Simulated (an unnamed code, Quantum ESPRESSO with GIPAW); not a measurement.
# Solid-state NMR of BaTiO3 (Barioperovskite) by GIPAW

The task is to compute the NMR parameters of BaTiO3 (Barioperovskite) site by site.

Main program and level: Quantum ESPRESSO with GIPAW 8.0dev (patched build); DFT, PBEsol, plane-wave PAW (pslibrary 1.0.0 recipes), scalar-relativistic, GIPAW; a patched development version of the program.

### 1. Set-up

Symmetry: Amm2, No. 38, orthorhombic system. Conventional cell: a = 3.986 Å, b = 5.674 Å, c = 5.690 Å, α = 90.00°, β = 90.00°, γ = 90.00°. Nearest to Ba lie 12 O at 2.76 to 2.93 Å. Nearest to Ti lie 6 O at 1.87 to 2.16 Å. O has 2 Ti at 1.87 to 2.16 Å and 4 Ba at 2.79 to 2.87 Å nearest. O has 2 Ti at 2.00 Å and 4 Ba at 2.76 to 2.93 Å nearest. Farther neighbours and most contacts between anions are not listed.

The cell is an entry of the Crystallography Open Database; it need not be the form that is stable at ambient conditions.

This structure had its atoms relaxed beforehand (DFT, PBEsol, plane-wave PAW (pslibrary 1.0.0 recipes), Quantum ESPRESSO with GIPAW), starting from the database entry, since shieldings follow bond lengths closely.

### 2. The SCF step

First the ground state. The response equations take the occupied wavefunctions as exact, so conv_thr is set much tighter than for an energy. No empty states are asked for: the response is solved without them. The mesh has a spacing of 0.23 Å⁻¹ at most. The PAW files were made with ld1.x from the pslibrary 1.0.0 recipes, with GIPAW reconstruction switched on.

run_scf.py reads:

```python
from ase import Atoms
from ase.calculators.espresso import Espresso, EspressoProfile

atoms = Atoms(
    ['Ba', 'Ti', 'O', 'O', 'O'],
    cell=[
        [3.98550000, 0.00000000, 0.00000000],
        [0.00000000, 2.83690000, 2.84515000],
        [0.00000000, -2.83690000, 2.84515000],
    ],
    scaled_positions=[
        [0.00000000, 0.00686059, 0.00686059],
        [0.50000000, 0.52019879, 0.52019879],
        [0.50000000, 0.98436687, 0.49325595],
        [0.50000000, 0.49325595, 0.98436687],
        [0.00000000, 0.49219780, 0.49219780],
    ],
    pbc=True,
)
atoms.calc = Espresso(
    profile=EspressoProfile(command='mpirun -np 4 pw.x -nk 4', pseudo_dir='./'),
    pseudopotentials={
        'Ba': 'Ba.pbesol-spn-kjpaw_psl.1.0.0-gipaw.UPF',
        'Ti': 'Ti.pbesol-spn-kjpaw_psl.1.0.0-gipaw.UPF',
        'O': 'O.pbesol-n-kjpaw_psl.1.0.0-gipaw.UPF',
    },
    input_data={
        'control': {'calculation': 'scf', 'prefix': 'x', 'outdir': './tmp/'},
        'system': {'ecutwfc': 60, 'ecutrho': 580, 'nbnd': 20},
        'electrons': {'conv_thr': 1.0e-10, 'mixing_beta': 0.7, 'electron_maxstep': 100},
    },
    kpts=(7, 7, 7),
    koffset=(0, 0, 0),
)
print('energy', atoms.get_potential_energy(), 'eV')
```

ASE writes espresso.pwi from it and starts pw.x, whose log goes to espresso.pwo.

espresso.pwi reads:

```
&CONTROL
   calculation      = 'scf'
   outdir           = './tmp/'
   prefix           = 'x'
   pseudo_dir       = './'
/
&SYSTEM
   nbnd             = 20
   ecutwfc          = 60
   ecutrho          = 580
   ntyp             = 3
   nat              = 5
   ibrav            = 0
/
&ELECTRONS
   electron_maxstep = 100
   conv_thr         = 1e-10
   mixing_beta      = 0.7
/
&IONS
/
&CELL
/
&FCP
/
&RISM
/
ATOMIC_SPECIES
Ba 137.327 Ba.pbesol-spn-kjpaw_psl.1.0.0-gipaw.UPF
Ti 47.867 Ti.pbesol-spn-kjpaw_psl.1.0.0-gipaw.UPF
O 15.999 O.pbesol-n-kjpaw_psl.1.0.0-gipaw.UPF

K_POINTS automatic
7 7 7  0 0 0

CELL_PARAMETERS angstrom
3.98550000000000 0.00000000000000 0.00000000000000
0.00000000000000 2.83690000000000 2.84515000000000
0.00000000000000 -2.83690000000000 2.84515000000000

ATOMIC_POSITIONS angstrom
Ba 0.0000000000 -0.0000000000 0.0390388153  
Ti 1.9927500000 0.0000000000 2.9600871747  
O 1.9927500000 1.3932325689 4.2040585663  
O 1.9927500000 -1.3932325689 4.2040585663  
O 0.0000000000 -0.0000000000 2.8007531413
```

Started as:

```bash
$ python run_scf.py
```

Log:

```text
Warning: card &CELL ignored
Warning: card &FCP ignored
Warning: card &RISM ignored
[...]
as large as its charge; the limit is 4.5
     Functions over the limit replaced by smooth ones with the moment of the charge, as mend_augmentation asks: 4
     This moves results (see INPUT_PW). Waves and levels in the save fit builds from 8.0dev_s219 on
     using ibrav=0 with symmetry is DISCOURAGED, use correct ibrav instead

     bravais-lattice index     =            0
     lattice parameter (alat)  =       7.5315  a.u.
     unit-cell volume          =     434.1688 (a.u.)^3
     number of atoms/cell      =            5
     number of atomic types    =            3
     number of electrons       =        40.00
     number of Kohn-Sham states=           20
     kinetic-energy cutoff     =      60.0000  Ry
     charge density cutoff     =     580.0000  Ry
     scf convergence threshold =      1.0E-10
     mixing beta               =       0.7000
     number of iterations used =            8  plain     mixing
     Exchange-correlation= SLA-PW-PSX-PSC
                           (   1   4  10   8   0   0   0)
[...]
Ba               10.00   137.32700     Ba( 1.00)
     Ti               12.00    47.86700     Ti( 1.00)
     O                 6.00    15.99900     O ( 1.00)

      4 Sym. Ops. (no inversion) found
[...]
number of k points=    64
[...]
Dense  grid:   102297 G-vectors     FFT dimensions: (  60,  60,  60)

     Smooth grid:    27289 G-vectors     FFT dimensions: (  40,  40,  40)

     Check: negative core charge=   -0.000002

     Initial potential from superposition of free atoms

     starting charge      39.9830, renormalised to      40.0000
     Starting wfcs are   27 randomized atomic wfcs

     Self-consistent Calculation

     iteration #  1     ecut=    60.00 Ry     beta= 0.70
     Davidson diagonalization with overlap
     ethr =  1.00E-02,  avg # of iterations =  1.0

     total energy              =    -734.22651251 Ry
     estimated scf accuracy    <       2.23309650 Ry

     iteration #  2     ecut=    60.00 Ry     beta= 0.70
     Davidson diagonalization with overlap
     c_bands: 1 eigenvalues not converged on the other pools
     ethr =  5.58E-03,  avg # of iterations = 13.6

     total energy              =    -732.54854264 Ry
     estimated scf accuracy    <      21.73611484 Ry

     iteration #  3     ecut=    60.00 Ry     beta= 0.70
     Davidson diagonalization with overlap
     ethr =  5.58E-03,  avg # of iterations = 10.2

     total energy              =    -735.54328659 Ry
     estimated scf accuracy    <       0.55782905 Ry

[...]
c_bands:  2 eigenvalues not converged
     c_bands:  1 eigenvalues not converged
     c_bands:  2 eigenvalues not converged
     c_bands: 11 eigenvalues not converged on the other pools
[...]
c_bands:  4 eigenvalues not converged
     c_bands:  1 eigenvalues not converged
     c_bands: 7 eigenvalues not converged on the other pools
[...]
c_bands:  1 eigenvalues not converged
     c_bands:  2 eigenvalues not converged
     c_bands: 6 eigenvalues not converged on the other pools
[...]
c_bands: 5 eigenvalues not converged on the other pools
[...]
total energy              =    -735.72137711 Ry
[...]
iteration # 30     ecut=    60.00 Ry     beta= 0.70
     Davidson diagonalization with overlap
     ethr =  9.75E-12,  avg # of iterations =  6.0

     total energy              =    -735.72137711 Ry
     estimated scf accuracy    <          1.4E-09 Ry

     iteration # 31     ecut=    60.00 Ry     beta= 0.70
     Davidson diagonalization with overlap
     ethr =  3.46E-12,  avg # of iterations =  6.2

     End of self-consistent calculation
     [one-electron energies left out]

!    total energy              =    -735.72137711 Ry
     total all-electron energy =    -18421.414561 Ry
     estimated scf accuracy    <          2.3E-11 Ry

     The total energy is the sum of the following terms:
     one-electron contribution =     -68.99884361 Ry
     hartree contribution      =      60.34028610 Ry
     xc contribution           =     -60.83067364 Ry
     ewald contribution        =    -206.51968082 Ry
     one-center paw contrib.   =    -459.71246513 Ry

     convergence has been achieved in  31 iterations
[...]
JOB DONE.
```

It took 96 s on 4 MPI ranks of Arm Neoverse V2, shared host; peak memory 0.85 GiB; 6.3 min of CPU time.

It converged in 31 cycles to an estimated accuracy of 2e-11 Ry, on 64 irreducible k-points.

### 3. Shieldings

The job finds the current that a weak uniform field induces (applied as a long wave, q_gipaw) and the field that this current makes at each nucleus. On atoms with p or d valence electrons much of the paramagnetic part arises close to the nucleus, where the PAW partial waves rebuild the true states. pawproj makes the reconstruction use the PAW data sets' own projectors.

nmr.in reads:

```
&inputgipaw
  job = 'nmr'
  prefix = 'x'
  tmp_dir = './tmp/'
  restart_mode = 'from_scratch'
  verbosity = 'low'
  q_gipaw = 0.01
  spline_ps = .true.
  conv_threshold = 1.0d-11
  use_nmr_macroscopic_shape = .false.
  pawproj(1) = .true.
  pawproj(2) = .true.
  pawproj(3) = .true.
/
```

Started as:

```bash
$ mpirun -np 4 gipaw.x -in nmr.in > nmr.out
```

Log:

```text
[banner, memory and clock lines left out]
[a note of our patched build left out]

     Parallelizing q-star over 1 images

     IMPORTANT: XC functional enforced from input :
     Exchange-correlation= PBESOL
                           (   1   4  10   8   0   0   0)
     Any further DFT definition will be discarded
     Please, verify this is what you really want

     In Ba.pbesol-spn-kjpaw_psl.1.0.0-gipaw.UPF the largest augmentation function (projectors 4 and 5, L = 2) is 20.3 times
     as large as its charge; the limit is 4.5
     Functions over the limit replaced by smooth ones with the moment of the charge, as in the saved run: 4

     Check: negative core charge=   -0.000002
[...]
projs nearly linearly dependent: l=0  n1,n2= 1, 2  s=  0.99040722
[...]
alpha_pv=    112.0294 eV

     spline_ps is .false., expect some extrapolation errors

     q-space interpolation up to    72.00 Rydberg

     GIPAW job: nmr
     NMR macroscopic correction: no
[...]
Computing the magnetic susceptibility     isolve=0    ethr=  0.1000E-10
     Starting from scratch
     k-point #    1 of    64      pool #  1    cpu time:       1.5
[...]
End of magnetic susceptibility calculation

     f-sum rule (1st term):
           -40.6272          0.0000          0.0000
             0.0000        -40.6027         -0.0000
             0.0000         -0.0000        -40.6256

     f-sum rule (2nd term):
            -1.0390          0.0000          0.0000
             0.0000         -1.0670          0.0000
             0.0000         -0.0000         -1.0440

     f-sum rule (should be   -41.6665):
           -41.6663          0.0000          0.0000
             0.0000        -41.6697         -0.0000
             0.0000         -0.0000        -41.6696

[... susceptibilities left out ...]
     Contributions to the NMR chemical shifts: -------------------------------

     Macroscopic shape contribution in ppm:                    0.00
             0.0000          0.0000          0.0000
             0.0000          0.0000          0.0000
             0.0000          0.0000          0.0000

     Core contribution in ppm:

     Atom  1  Ba  pos: (  0.000000 -0.000000  0.009795)  core sigma:        6128.20
     Atom  2  Ti  pos: (  0.500000  0.000000  0.742714)  core sigma:        1408.31
     Atom  3  O   pos: (  0.500000  0.349575  1.054838)  core sigma:         270.50
     Atom  4  O   pos: (  0.500000 -0.349575  1.054838)  core sigma:         270.50
     Atom  5  O   pos: (  0.000000 -0.000000  0.702736)  core sigma:         270.50

     Bare contribution in ppm:

     Atom  1  Ba  pos: (  0.000000 -0.000000  0.009795)  bare sigma:          97.00
[...]
Atom  2  Ti  pos: (  0.500000  0.000000  0.742714)  bare sigma:        -265.07
[...]
Atom  3  O   pos: (  0.500000  0.349575  1.054838)  bare sigma:        -109.08
[...]
Atom  4  O   pos: (  0.500000 -0.349575  1.054838)  bare sigma:        -109.08
[...]
Atom  5  O   pos: (  0.000000 -0.000000  0.702736)  bare sigma:        -100.57
[...]
Diamagnetic contribution in ppm:

     Atom  1  Ba  pos: (  0.000000 -0.000000  0.009795)  dia sigma:         -38.47
[...]
Atom  2  Ti  pos: (  0.500000  0.000000  0.742714)  dia sigma:          14.00
[...]
Atom  3  O   pos: (  0.500000  0.349575  1.054838)  dia sigma:          17.33
[...]
Atom  4  O   pos: (  0.500000 -0.349575  1.054838)  dia sigma:          17.33
[...]
Atom  5  O   pos: (  0.000000 -0.000000  0.702736)  dia sigma:          17.35
[...]
Paramagnetic contribution in ppm:

     Atom  1  Ba  pos: (  0.000000 -0.000000  0.009795)  para sigma:       -3818.96
[...]
Atom  2  Ti  pos: (  0.500000  0.000000  0.742714)  para sigma:        -711.71
[...]
Atom  3  O   pos: (  0.500000  0.349575  1.054838)  para sigma:        -282.45
[...]
Atom  4  O   pos: (  0.500000 -0.349575  1.054838)  para sigma:        -282.45
[...]
Atom  5  O   pos: (  0.000000 -0.000000  0.702736)  para sigma:        -264.11
[...]
Paramagnetic US occ-occ contribution in ppm:

     Atom  1  Ba  pos: (  0.000000 -0.000000  0.009795)  para_oo sigma:          -5.62
[...]
Atom  2  Ti  pos: (  0.500000  0.000000  0.742714)  para_oo sigma:          -6.88
[...]
Atom  3  O   pos: (  0.500000  0.349575  1.054838)  para_oo sigma:           2.37
[...]
Atom  4  O   pos: (  0.500000 -0.349575  1.054838)  para_oo sigma:           2.37
[...]
Atom  5  O   pos: (  0.000000 -0.000000  0.702736)  para_oo sigma:           2.51
[...]
Paramagnetic US L_R Q_R contribution in ppm:

     Atom  1  Ba  pos: (  0.000000 -0.000000  0.009795)  para_lq sigma:        2422.16
[...]
Atom  2  Ti  pos: (  0.500000  0.000000  0.742714)  para_lq sigma:        -797.72
[...]
Atom  3  O   pos: (  0.500000  0.349575  1.054838)  para_lq sigma:        -250.58
[...]
Atom  4  O   pos: (  0.500000 -0.349575  1.054838)  para_lq sigma:        -250.58
[...]
Atom  5  O   pos: (  0.000000 -0.000000  0.702736)  para_lq sigma:        -248.83
[...]
Total NMR chemical shifts in ppm: ---------------------------------------
     (adopting the Simpson convention for anisotropy and asymmetry)-----------

     Atom  1  Ba  pos: (  0.000000 -0.000000  0.009795)  Total sigma:        4784.32
          4777.1769         -0.0000          0.0000
             0.0000       4768.0330          0.0000
            -0.0000          0.0000       4807.7423

     Ba      1    anisotropy:     35.14    eta:    0.3903
[...]
Atom  2  Ti  pos: (  0.500000  0.000000  0.742714)  Total sigma:        -359.07
          -386.4298         -0.0000          0.0000
             0.0000       -309.8809          0.0000
            -0.0000          0.0000       -380.9023

     Ti      2    anisotropy:     73.79    eta:    0.1124
[...]
Atom  3  O   pos: (  0.500000  0.349575  1.054838)  Total sigma:        -351.91
          -496.5771          0.0000         -0.0000
            -0.0000       -256.0151        258.8074
            -0.0000        261.7885       -303.1430

     O       3    anisotropy:    500.54    eta:    0.1329
[...]
Atom  4  O   pos: (  0.500000 -0.349575  1.054838)  Total sigma:        -351.91
[... its tensor is left out ...]
     Atom  5  O   pos: (  0.000000 -0.000000  0.702736)  Total sigma:        -323.14
           -37.8991          0.0000          0.0000
            -0.0000       -474.8145         -0.0000
             0.0000          0.0000       -456.7003

     O       5    anisotropy:    427.86    eta:    0.0635
[...]
```

The job ended after 12 min (4 MPI ranks; peak memory 0.56 GiB).

The f-sum rule is met to 0.0032 of 41.7 (0.008 %). Converged shieldings require that this miss be small, but a small miss does not prove them. This build smooths some augmentation functions of the files as it reads them, which, it says, moves results; by how much was not measured here.

From the symmetric part of each tensor, with principal values σ11 ≤ σ22 ≤ σ33: σ_iso is their mean, the span is σ33 − σ11 and the skew 3(σ_iso − σ22)/span. (gipaw.x prints an anisotropy in another convention.)

```
site  atom no.  atoms in cell  σ_iso (ppm)  span (ppm)  skew
  Ba         1              1         4784          40  0.54
  Ti         2              1         -359          77  0.86
O(1)         3              2       -351.9       522.7  0.83
O(2)         5              1       -323.1       436.9  0.92
```

The macroscopic shape term is switched off. For a spherical sample the valence susceptibility of this run would add about 5 ppm to every site, a rough estimate, since the susceptibility converges slowly and lacks part of the PAW terms. Differences within the crystal don't depend on it, but shieldings of different compounds can't be compared to better than a few ppm without it.

In this run the largest span is that of O(1) (site symmetry m), with principal values -540.9, -496.6 and -18.2 ppm.

(Part 1 of 2 ends here.)

[Banner, clock, file and message-heading lines were taken out of the pw.x and gipaw.x logs.]

[Logs are printed without paths, hosts, clocks, repeated set-up lines and the standing remarks that a program may print on its own settings, such as how far it seeks lower states.]

[Hosts, paths, dates, database ids (printed as entryN), source tags and the programs' standing remarks are cut or masked in the printed files.]

[Where no reference line passes its bar on scatter, no shift is given, so a measured shift of this compound may stand uncompared.]
